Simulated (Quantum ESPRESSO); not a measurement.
# Strain and the band edges of ZrO2 (Cubic zirconia)

Aim: how do the band edges of ZrO2 (Cubic zirconia) move and split under small strains?

Program: Quantum ESPRESSO 7.5. Level of theory: DFT PBE, scalar-relativistic, plane waves, PseudoDojo norm-conserving pseudopotentials. Results are calculated unless marked as measured.

The database entry behind the starting cell differs from later determinations by our own check (about 0.5 % short), so it need not match the best structure at ambient conditions.

### Step 1. Set-up

It takes space group Fm-3m (No. 225, cubic). The conventional cell has a = 5.070 Å, b = 5.070 Å, c = 5.070 Å, α = 90.00°, β = 90.00°, γ = 90.00°. Zr has 8 O at 2.20 Å nearest. Nearest to O lie 4 Zr at 2.20 Å. Farther neighbours and most contacts between anions are not listed.

### Step 2. Ground state

The self-consistent density of the unstrained cell, on which its band runs build.

The input, scf.in:

```
&CONTROL
  calculation = 'scf'
  prefix      = 'x'
  outdir      = './tmp'
  pseudo_dir  = './pseudo'
  tprnfor     = .true.
  tstress     = .true.
/
&SYSTEM
  ibrav       = 0
  nat         = 3
  ntyp        = 2
  ecutwfc     = 84.0
  occupations = 'fixed'
  nbnd        = 14
/
&ELECTRONS
  conv_thr         = 1.0d-12
  mixing_beta      = 0.7
  electron_maxstep = 100
/
ATOMIC_SPECIES
 Zr     91.2240  Zr.upf
 O      15.9990  O.upf
CELL_PARAMETERS angstrom
     0.000000000    2.535000000    2.535000000
     2.535000000    0.000000000    2.535000000
     2.535000000    2.535000000    0.000000000
ATOMIC_POSITIONS crystal
 Zr     0.000000000   0.000000000   0.000000000
 O      0.250000000   0.250000000   0.250000000
 O      0.750000000   0.750000000   0.750000000
K_POINTS automatic
 8 8 8 0 0 0
```

Run with:

```console
OMP_NUM_THREADS=1 mpirun -n 8 pw.x -nk 8 -in scf.in > scf.out
```

Log:

```text
Program PWSCF v.7.5

     This program is part of the open-source Quantum ESPRESSO suite
     for quantum simulation of materials; please cite
         "P. Giannozzi et al., J. Phys.:Condens. Matter 21 395502 (2009);
         "P. Giannozzi et al., J. Phys.:Condens. Matter 29 465901 (2017);
         "P. Giannozzi et al., J. Chem. Phys. 152 154105 (2020);
     in publications or presentations arising from this work. More details at

     Message from routine setup:
[...]
Total force =     0.000000     Total SCF correction =     0.000000

     Computing stress (Cartesian axis) and pressure

          total   stress  (Ry/bohr**3)                   (kbar)     P=       62.91
[...]
-0.00000000   0.00042763  -0.00000000           -0.00       62.91       -0.00
  -0.00000000  -0.00000000   0.00042763           -0.00       -0.00       62.91

     Writing all to output data dir ./tmp/x.save/ :
     XML data file, charge density, pseudopotentials, collected wavefunctions

   JOB DONE.
[key lines of the parts left out:]
!    total energy              =    -167.81254154 Ry
convergence has been achieved in  15 iterations
```

It took 4.2 s on 8 MPI ranks of Intel Xeon 6975P-C (Granite Rapids), shared host; peak memory 0.08 GiB; 30 s of CPU time.

Numbers from this step:

```yaml
free_energy: -2283.2059 eV
energy_per_atom: -761.0686 eV
volume_per_atom: 10.86 Å³
pressure: 6.291 GPa
gap_on_the_ground_state_mesh: 3.399 eV
```

At this level the gap is 3.40 eV on the k-mesh of the self-consistent run, which can miss the band edges.

### Step 3. Effective masses

Central differences along 13 directions give the curvature at each extremum. Two step lengths are used, which the caption names.

The input, bands.in:

```
&CONTROL
  verbosity = 'high'
  calculation = 'bands'
  prefix      = 'x'
  outdir      = './tmp'
  pseudo_dir  = './pseudo'
/
&SYSTEM
  nbnd = 21
  ibrav       = 0
  nat         = 3
  ntyp        = 2
  ecutwfc     = 84.0
  occupations = 'fixed'
/
&ELECTRONS
  diago_full_acc = .true.
  diago_thr_init = 1.0d-9
  conv_thr         = 1.0d-12
  mixing_beta      = 0.7
  electron_maxstep = 100
/
ATOMIC_SPECIES
 Zr     91.2240  Zr.upf
 O      15.9990  O.upf
CELL_PARAMETERS angstrom
     0.000000000    2.535000000    2.535000000
     2.535000000    0.000000000    2.535000000
     2.535000000    2.535000000    0.000000000
ATOMIC_POSITIONS crystal
 Zr     0.000000000   0.000000000   0.000000000
 O      0.250000000   0.250000000   0.250000000
 O      0.750000000   0.750000000   0.750000000
K_POINTS crystal
 265
   0.000000000  0.000000000  0.000000000 1
   0.000000000  0.003227662  0.003227662 1
   0.003227662  0.000000000  0.003227662 1
   0.003227662  0.003227662  0.000000000 1
   0.002282302  0.002282302  0.004564604 1
  -0.002282302  0.002282302  0.000000000 1
   0.002282302  0.004564604  0.002282302 1
  -0.002282302  0.000000000  0.002282302 1
      [... 257 more points cut here ...]
```

Run with:

```console
OMP_NUM_THREADS=1 mpirun -n 8 pw.x -nk 8 -in bands.in > bands.out
```

Log:

```text
[banner, memory and clock lines left out]
Program PWSCF v.7.5

     Atomic positions and unit cell read from directory:
     ./tmp/x.save/

     Message from routine setup:
     using ibrav=0 with symmetry is DISCOURAGED, use correct ibrav instead

     G-vector sticks info

     bravais-lattice index     =            0
     lattice parameter (alat)  =       6.7747  a.u.
     unit-cell volume          =     219.8672 (a.u.)^3
     number of atoms/cell      =            3
     number of atomic types    =            2
     number of electrons       =        24.00
[...]
21.9107  21.9109  26.9470  26.9477  26.9477

          k =-0.0000 0.0046 0.0000 (  2837 PWs)   bands (ev):

[...]
21.9107  21.9109  26.9470  26.9477  26.9477

          k =-0.0000-0.0000 0.0046 (  2837 PWs)   bands (ev):

[...]
21.9107  21.9109  26.9470  26.9477  26.9477

     [... levels at further points cut ...]
          k = 0.0264-0.2390 0.1863 (  2846 PWs)   bands (ev):

   -35.5940 -13.7799 -13.5364 -13.4718  -5.0223  -3.6526   7.5306   7.7575
     8.6782  10.1925  10.8676  11.9261  16.2767  16.7578  19.6447  20.5334
    21.3862  21.8076  26.4032  28.0225  28.9564

     XML data file, pseudopotentials, collected wavefunctions
```

The job ended after 9.4 s (8 MPI ranks; peak memory 0.08 GiB; 73 s of CPU time).

Numbers from this step:

```yaml
gap: 3.399 eV
least_direct_gap_at_the_extrema: 3.845 eV
```

Principal masses from central differences at 0.008 and 0.03 1/Å; none where several bands meet, where no mass tensor could be fitted or where the gap at the point is too small for a parabola; 0.04 and 0.08 1/Å away from Γ, extrapolated to zero step, since the plane-wave count jumps with k. Band extrema:

```csv
band,point,k1,k2,k3,valleys in the zone,degeneracy,E - E_VBM (eV),direct gap there (eV),m1 (m_e),m2 (m_e),m3 (m_e),DOS mass of one valley (m_e),conductivity mass (m_e),non-parabolicity (1/eV)
conduction,Γ,0,0,0,1,2,3.399,3.934,-,-,-,-,-,-
conduction,X,0,0.5,0.5,3,1,3.845,3.845,1.13,1.13,1.64,1.28,1.26,-
conduction,Γ-K 0.65,0,0.245,-0.245,12,1,3.856,4.447,1.03,2.27,2.4,1.77,1.64,-
valence,X,0,0.5,0.5,3,1,0,3.845,0.278,3.14,3.14,1.4,0.709,-
valence,Γ-K 0.40,0,0.1504,-0.1504,12,1,-0.4633,4.311,0.374,4.2,4.66,1.94,0.96,-
```

The refined gap is 3.399 eV, within a few meV of the value on the ground-state mesh.

### Step 4. Ground state of the strained cell: uniform, +1 %

Uniform scaling of the cell gives the volume potentials and the stiffness against it.

The cell differs from the one that the last finished run ended in (a 3.585 → 3.621 Å, b 3.585 → 3.621 Å, c 3.585 → 3.621 Å).

Edit scf.in of step 2 so:

```diff
@@ -17,3 +17,3 @@
 &ELECTRONS
-  conv_thr         = 1.0d-12
+  conv_thr         = 1.0d-10
   mixing_beta      = 0.7
@@ -25,5 +25,5 @@
 CELL_PARAMETERS angstrom
-     0.000000000    2.535000000    2.535000000
-     2.535000000    0.000000000    2.535000000
-     2.535000000    2.535000000    0.000000000
+     0.000000000    2.560350000    2.560350000
+     2.560350000    0.000000000    2.560350000
+     2.560350000    2.560350000    0.000000000
 ATOMIC_POSITIONS crystal
@@ -33,2 +33,2 @@
 K_POINTS automatic
- 8 8 8 0 0 0
+ 6 6 6 0 0 0
```

Run with:

```console
OMP_NUM_THREADS=1 mpirun -n 8 pw.x -nk 8 -in scf.in > scf.out
```

Log:

```text
[banner, memory and clock lines left out]
Program PWSCF v.7.5

     Message from routine setup:
     using ibrav=0 with symmetry is DISCOURAGED, use correct ibrav instead

     G-vector sticks info

     bravais-lattice index     =            0
     lattice parameter (alat)  =       6.8425  a.u.
     unit-cell volume          =     226.5294 (a.u.)^3
     number of atoms/cell      =            3
     number of atomic types    =            2
     number of electrons       =        24.00
[...]
atom    3 type  2   force =     0.00000000    0.00000000    0.00000000

     Total force =     0.000000     Total SCF correction =     0.000000

     Computing stress (Cartesian axis) and pressure

          total   stress  (Ry/bohr**3)                   (kbar)     P=      -10.89
[...]
0.00000000  -0.00007405  -0.00000000            0.00      -10.89       -0.00
   0.00000000  -0.00000000  -0.00007405            0.00       -0.00      -10.89

     XML data file, charge density, pseudopotentials, collected wavefunctions
[key lines of the parts left out:]
!    total energy              =    -167.81369554 Ry
convergence has been achieved in  17 iterations
```

Run time: 3.2 s. Hardware: 8 MPI ranks; peak memory 0.43 GiB.

A gap read on the k-mesh alone can miss the band edges.

### Step 5. Strained cell: uniform, +1 %

The levels at the band extrema in this cell.

The input, bands.in:

```
&CONTROL
  verbosity = 'high'
  calculation = 'bands'
  prefix      = 'x'
  outdir      = './tmp'
  pseudo_dir  = './pseudo'
/
&SYSTEM
  nbnd = 19
  ibrav       = 0
  nat         = 3
  ntyp        = 2
  ecutwfc     = 84.0
  occupations = 'fixed'
/
&ELECTRONS
  diago_full_acc = .true.
  diago_thr_init = 1.0d-9
  conv_thr         = 1.0d-10
  mixing_beta      = 0.7
  electron_maxstep = 100
/
ATOMIC_SPECIES
 Zr     91.2240  Zr.upf
 O      15.9990  O.upf
CELL_PARAMETERS angstrom
     0.000000000    2.560350000    2.560350000
     2.560350000    0.000000000    2.560350000
     2.560350000    2.560350000    0.000000000
ATOMIC_POSITIONS crystal
 Zr     0.000000000   0.000000000   0.000000000
 O      0.250000000   0.250000000   0.250000000
 O      0.750000000   0.750000000   0.750000000
K_POINTS crystal
 13
   0.000000000  0.000000000  0.000000000 1
   0.000000000  0.500000000  0.500000000 1
   0.500000000  0.000000000  0.500000000 1
   0.500000000  0.500000000  0.000000000 1
   0.000000000 -0.244977481  0.244977481 1
  -0.244977481  0.000000000  0.244977481 1
  -0.244977481  0.244977481  0.000000000 1
  -0.244977481 -0.489954963 -0.244977481 1
  -0.244977481 -0.244977481 -0.489954963 1
  -0.489954963 -0.244977481 -0.244977481 1
   0.000000000  0.500000000  0.500000000 1
   0.500000000  0.000000000  0.500000000 1
   0.500000000  0.500000000  0.000000000 1
```

Run with:

```console
OMP_NUM_THREADS=1 mpirun -n 8 pw.x -nk 8 -in bands.in > bands.out
```

Log:

```text
[banner, memory and clock lines left out]
Program PWSCF v.7.5

     Atomic positions and unit cell read from directory:
     ./tmp/x.save/

     Message from routine setup:
     using ibrav=0 with symmetry is DISCOURAGED, use correct ibrav instead

     G-vector sticks info

     bravais-lattice index     =            0
     lattice parameter (alat)  =       6.8425  a.u.
     unit-cell volume          =     226.5294 (a.u.)^3
     number of atoms/cell      =            3
     number of atomic types    =            2
     number of electrons       =        24.00
[...]
19.0505  25.2093  25.4461

          k = 0.0000 0.7071 0.0000 (  2954 PWs)   bands (ev):

[...]
19.0505  25.2093  25.4461

          k = 0.0000 0.0000 0.7071 (  2954 PWs)   bands (ev):

[...]
19.0505  25.2093  25.4461

     [... levels at further points cut ...]
          k = 0.0000 0.0000 0.7071 (  2954 PWs)   bands (ev):

   -36.1913 -14.7390 -14.2263 -14.2263  -4.7897  -4.1041   6.1270   8.8219
     8.8219  10.4432  10.4432  11.9284  15.6665  16.5771  17.6135  19.0505
    19.0505  25.2093  25.4461

     XML data file, pseudopotentials, collected wavefunctions
```

The job ended after 1.8 s (8 MPI ranks; peak memory 0.43 GiB).

From the highest filled level of the list; bands 1 to 12 are filled. Levels at the listed points:

```csv
k1,k2,k3,band 10 (eV),band 11 (eV),band 12 (eV),band 13 (eV),band 14 (eV),band 15 (eV)
0,0,0,-0.5244,-0.5244,-0.5244,3.316,3.316,6.476
0,0.5,0.5,-1.485,-1.485,0,3.738,4.649,5.685
0.5,0,0.5,-1.485,-1.485,0,3.738,4.649,5.685
0.5,0.5,0,-1.485,-1.485,0,3.738,4.649,5.685
0,-0.245,0.245,-2.525,-2.036,-0.5956,3.753,4.586,6.604
-0.245,0,0.245,-2.525,-2.036,-0.5956,3.753,4.586,6.604
-0.245,0.245,0,-2.525,-2.036,-0.5956,3.753,4.586,6.604
-0.245,-0.49,-0.245,-2.525,-2.036,-0.5956,3.753,4.586,6.604
-0.245,-0.245,-0.49,-2.525,-2.036,-0.5956,3.753,4.586,6.604
-0.49,-0.245,-0.245,-2.525,-2.036,-0.5956,3.753,4.586,6.604
0,0.5,0.5,-1.485,-1.485,0,3.738,4.649,5.685
0.5,0,0.5,-1.485,-1.485,0,3.738,4.649,5.685
0.5,0.5,0,-1.485,-1.485,0,3.738,4.649,5.685
```

### Step 6. Ground state of the strained cell: uniform, -1 %

The opposite sign, so that central differences cancel the even orders.

The cell differs from the one that the last finished run ended in (a 3.621 → 3.549 Å, b 3.621 → 3.549 Å, c 3.621 → 3.549 Å).

Edit scf.in of step 4 so:

```diff
@@ -25,5 +25,5 @@
 CELL_PARAMETERS angstrom
-     0.000000000    2.560350000    2.560350000
-     2.560350000    0.000000000    2.560350000
-     2.560350000    2.560350000    0.000000000
+     0.000000000    2.509650000    2.509650000
+     2.509650000    0.000000000    2.509650000
+     2.509650000    2.509650000    0.000000000
 ATOMIC_POSITIONS crystal
```

Run with:

```console
OMP_NUM_THREADS=1 mpirun -n 8 pw.x -nk 8 -in scf.in > scf.out
```

Log:

```text
[banner, memory and clock lines left out]
Program PWSCF v.7.5

     Message from routine setup:
     using ibrav=0 with symmetry is DISCOURAGED, use correct ibrav instead

     G-vector sticks info

     bravais-lattice index     =            0
     lattice parameter (alat)  =       6.7070  a.u.
     unit-cell volume          =     213.3369 (a.u.)^3
     number of atoms/cell      =            3
     number of atomic types    =            2
     number of electrons       =        24.00
[...]
atom    3 type  2   force =     0.00000000   -0.00000000    0.00000000

     Total force =     0.000000     Total SCF correction =     0.000000

     Computing stress (Cartesian axis) and pressure

          total   stress  (Ry/bohr**3)                   (kbar)     P=      147.21
[...]
-0.00000000   0.00100068  -0.00000000           -0.00      147.21       -0.00
   0.00000000  -0.00000000   0.00100068            0.00       -0.00      147.21

     XML data file, charge density, pseudopotentials, collected wavefunctions
[key lines of the parts left out:]
!    total energy              =    -167.80790385 Ry
convergence has been achieved in  11 iterations
```

Wall time 2.5 s (8 MPI ranks); peak memory 0.43 GiB.

The run ends at a pressure of 14.72 GPa.

### Step 7. Strained cell: uniform, -1 %

Edit bands.in of step 5 so:

```diff
@@ -26,5 +26,5 @@
 CELL_PARAMETERS angstrom
-     0.000000000    2.560350000    2.560350000
-     2.560350000    0.000000000    2.560350000
-     2.560350000    2.560350000    0.000000000
+     0.000000000    2.509650000    2.509650000
+     2.509650000    0.000000000    2.509650000
+     2.509650000    2.509650000    0.000000000
 ATOMIC_POSITIONS crystal
```

Run with:

```console
OMP_NUM_THREADS=1 mpirun -n 8 pw.x -nk 8 -in bands.in > bands.out
```

Log:

```text
[banner, memory and clock lines left out]
Program PWSCF v.7.5

     Atomic positions and unit cell read from directory:
     ./tmp/x.save/

     Message from routine setup:
     using ibrav=0 with symmetry is DISCOURAGED, use correct ibrav instead

     G-vector sticks info

     bravais-lattice index     =            0
     lattice parameter (alat)  =       6.7070  a.u.
     unit-cell volume          =     213.3369 (a.u.)^3
     number of atoms/cell      =            3
     number of atomic types    =            2
     number of electrons       =        24.00
[...]
20.5665  26.9558  26.9614

          k = 0.0000 0.7071 0.0000 (  2778 PWs)   bands (ev):

[...]
20.5665  26.9558  26.9614

          k = 0.0000 0.0000 0.7071 (  2778 PWs)   bands (ev):

[...]
20.5665  26.9558  26.9614

     [... levels at further points cut ...]
          k = 0.0000 0.0000 0.7071 (  2778 PWs)   bands (ev):

   -34.8957 -13.6819 -13.0077 -13.0077  -4.0190  -3.0423   6.7661   9.7146
     9.7146  11.3449  11.3449  12.9182  16.8731  17.8923  19.1527  20.5665
    20.5665  26.9558  26.9614

     XML data file, pseudopotentials, collected wavefunctions
```

It took 1.7 s on 8 MPI ranks; peak memory 0.43 GiB.

From the highest filled level of the list; bands 1 to 12 are filled. Levels at the listed points:

```csv
k1,k2,k3,band 10 (eV),band 11 (eV),band 12 (eV),band 13 (eV),band 14 (eV),band 15 (eV)
0,0,0,-0.546,-0.546,-0.546,3.482,3.482,6.93
0,0.5,0.5,-1.573,-1.573,0,3.955,4.974,6.234
0.5,0,0.5,-1.573,-1.573,0,3.955,4.974,6.234
0.5,0.5,0,-1.573,-1.573,0,3.955,4.974,6.234
0,-0.245,0.245,-2.664,-2.129,-0.5837,3.959,4.906,7.078
-0.245,0,0.245,-2.664,-2.129,-0.5837,3.959,4.906,7.078
-0.245,0.245,0,-2.664,-2.129,-0.5837,3.959,4.906,7.078
-0.245,-0.49,-0.245,-2.664,-2.129,-0.5837,3.959,4.906,7.078
-0.245,-0.245,-0.49,-2.664,-2.129,-0.5837,3.959,4.906,7.078
-0.49,-0.245,-0.245,-2.664,-2.129,-0.5837,3.959,4.906,7.078
0,0.5,0.5,-1.573,-1.573,0,3.955,4.974,6.234
0.5,0,0.5,-1.573,-1.573,0,3.955,4.974,6.234
0.5,0.5,0,-1.573,-1.573,0,3.955,4.974,6.234
```

### Step 8. Ground state of the strained cell: along z, +1 %

A stretch along z lowers the symmetry: it can split degenerate edges and shift valleys on the z axis against those on x and y.

The cell differs from the one that the last finished run ended in (a 3.549 → 3.603 Å, b 3.549 → 3.603 Å, c 3.549 → 3.585 Å, γ 60.0 → 59.7°).

Edit scf.in of step 6 so:

```diff
@@ -25,5 +25,5 @@
 CELL_PARAMETERS angstrom
-     0.000000000    2.509650000    2.509650000
-     2.509650000    0.000000000    2.509650000
-     2.509650000    2.509650000    0.000000000
+     0.000000000    2.535000000    2.560350000
+     2.535000000    0.000000000    2.560350000
+     2.535000000    2.535000000    0.000000000
 ATOMIC_POSITIONS crystal
```

Run with:

```console
OMP_NUM_THREADS=1 mpirun -n 8 pw.x -nk 8 -in scf.in > scf.out
```

Log:

```text
[banner, memory and clock lines left out]
Program PWSCF v.7.5

     Message from routine setup:
     using ibrav=0 with symmetry is DISCOURAGED, use correct ibrav instead

     G-vector sticks info

     bravais-lattice index     =            0
     lattice parameter (alat)  =       6.8087  a.u.
     unit-cell volume          =     222.0659 (a.u.)^3
     number of atoms/cell      =            3
     number of atomic types    =            2
     number of electrons       =        24.00
[...]
atom    3 type  2   force =    -0.00000000    0.00000000   -0.00000000

     Total force =     0.000000     Total SCF correction =     0.000000

     Computing stress (Cartesian axis) and pressure

          total   stress  (Ry/bohr**3)                   (kbar)     P=       37.32
[...]
-0.00000000   0.00035242   0.00000000           -0.00       51.84        0.00
   0.00000000   0.00000000   0.00005631            0.00        0.00        8.28

     XML data file, charge density, pseudopotentials, collected wavefunctions
[key lines of the parts left out:]
!    total energy              =    -167.81307597 Ry
convergence has been achieved in  15 iterations
```

The job ended after 4 s (8 MPI ranks; peak memory 0.43 GiB).

The run ends at a pressure of 3.73 GPa.

(Continued in part 2 of 3.)

[Launcher and loader lines and one remark on files are left out of these logs.]

[Logs are printed without paths, hosts, clocks, repeated set-up lines and the standing remarks that a program may print on its own settings, such as how far it seeks lower states.]

[Hosts, paths, dates, database ids (printed as entryN), source tags and the programs' standing remarks are cut or masked in the printed files.]
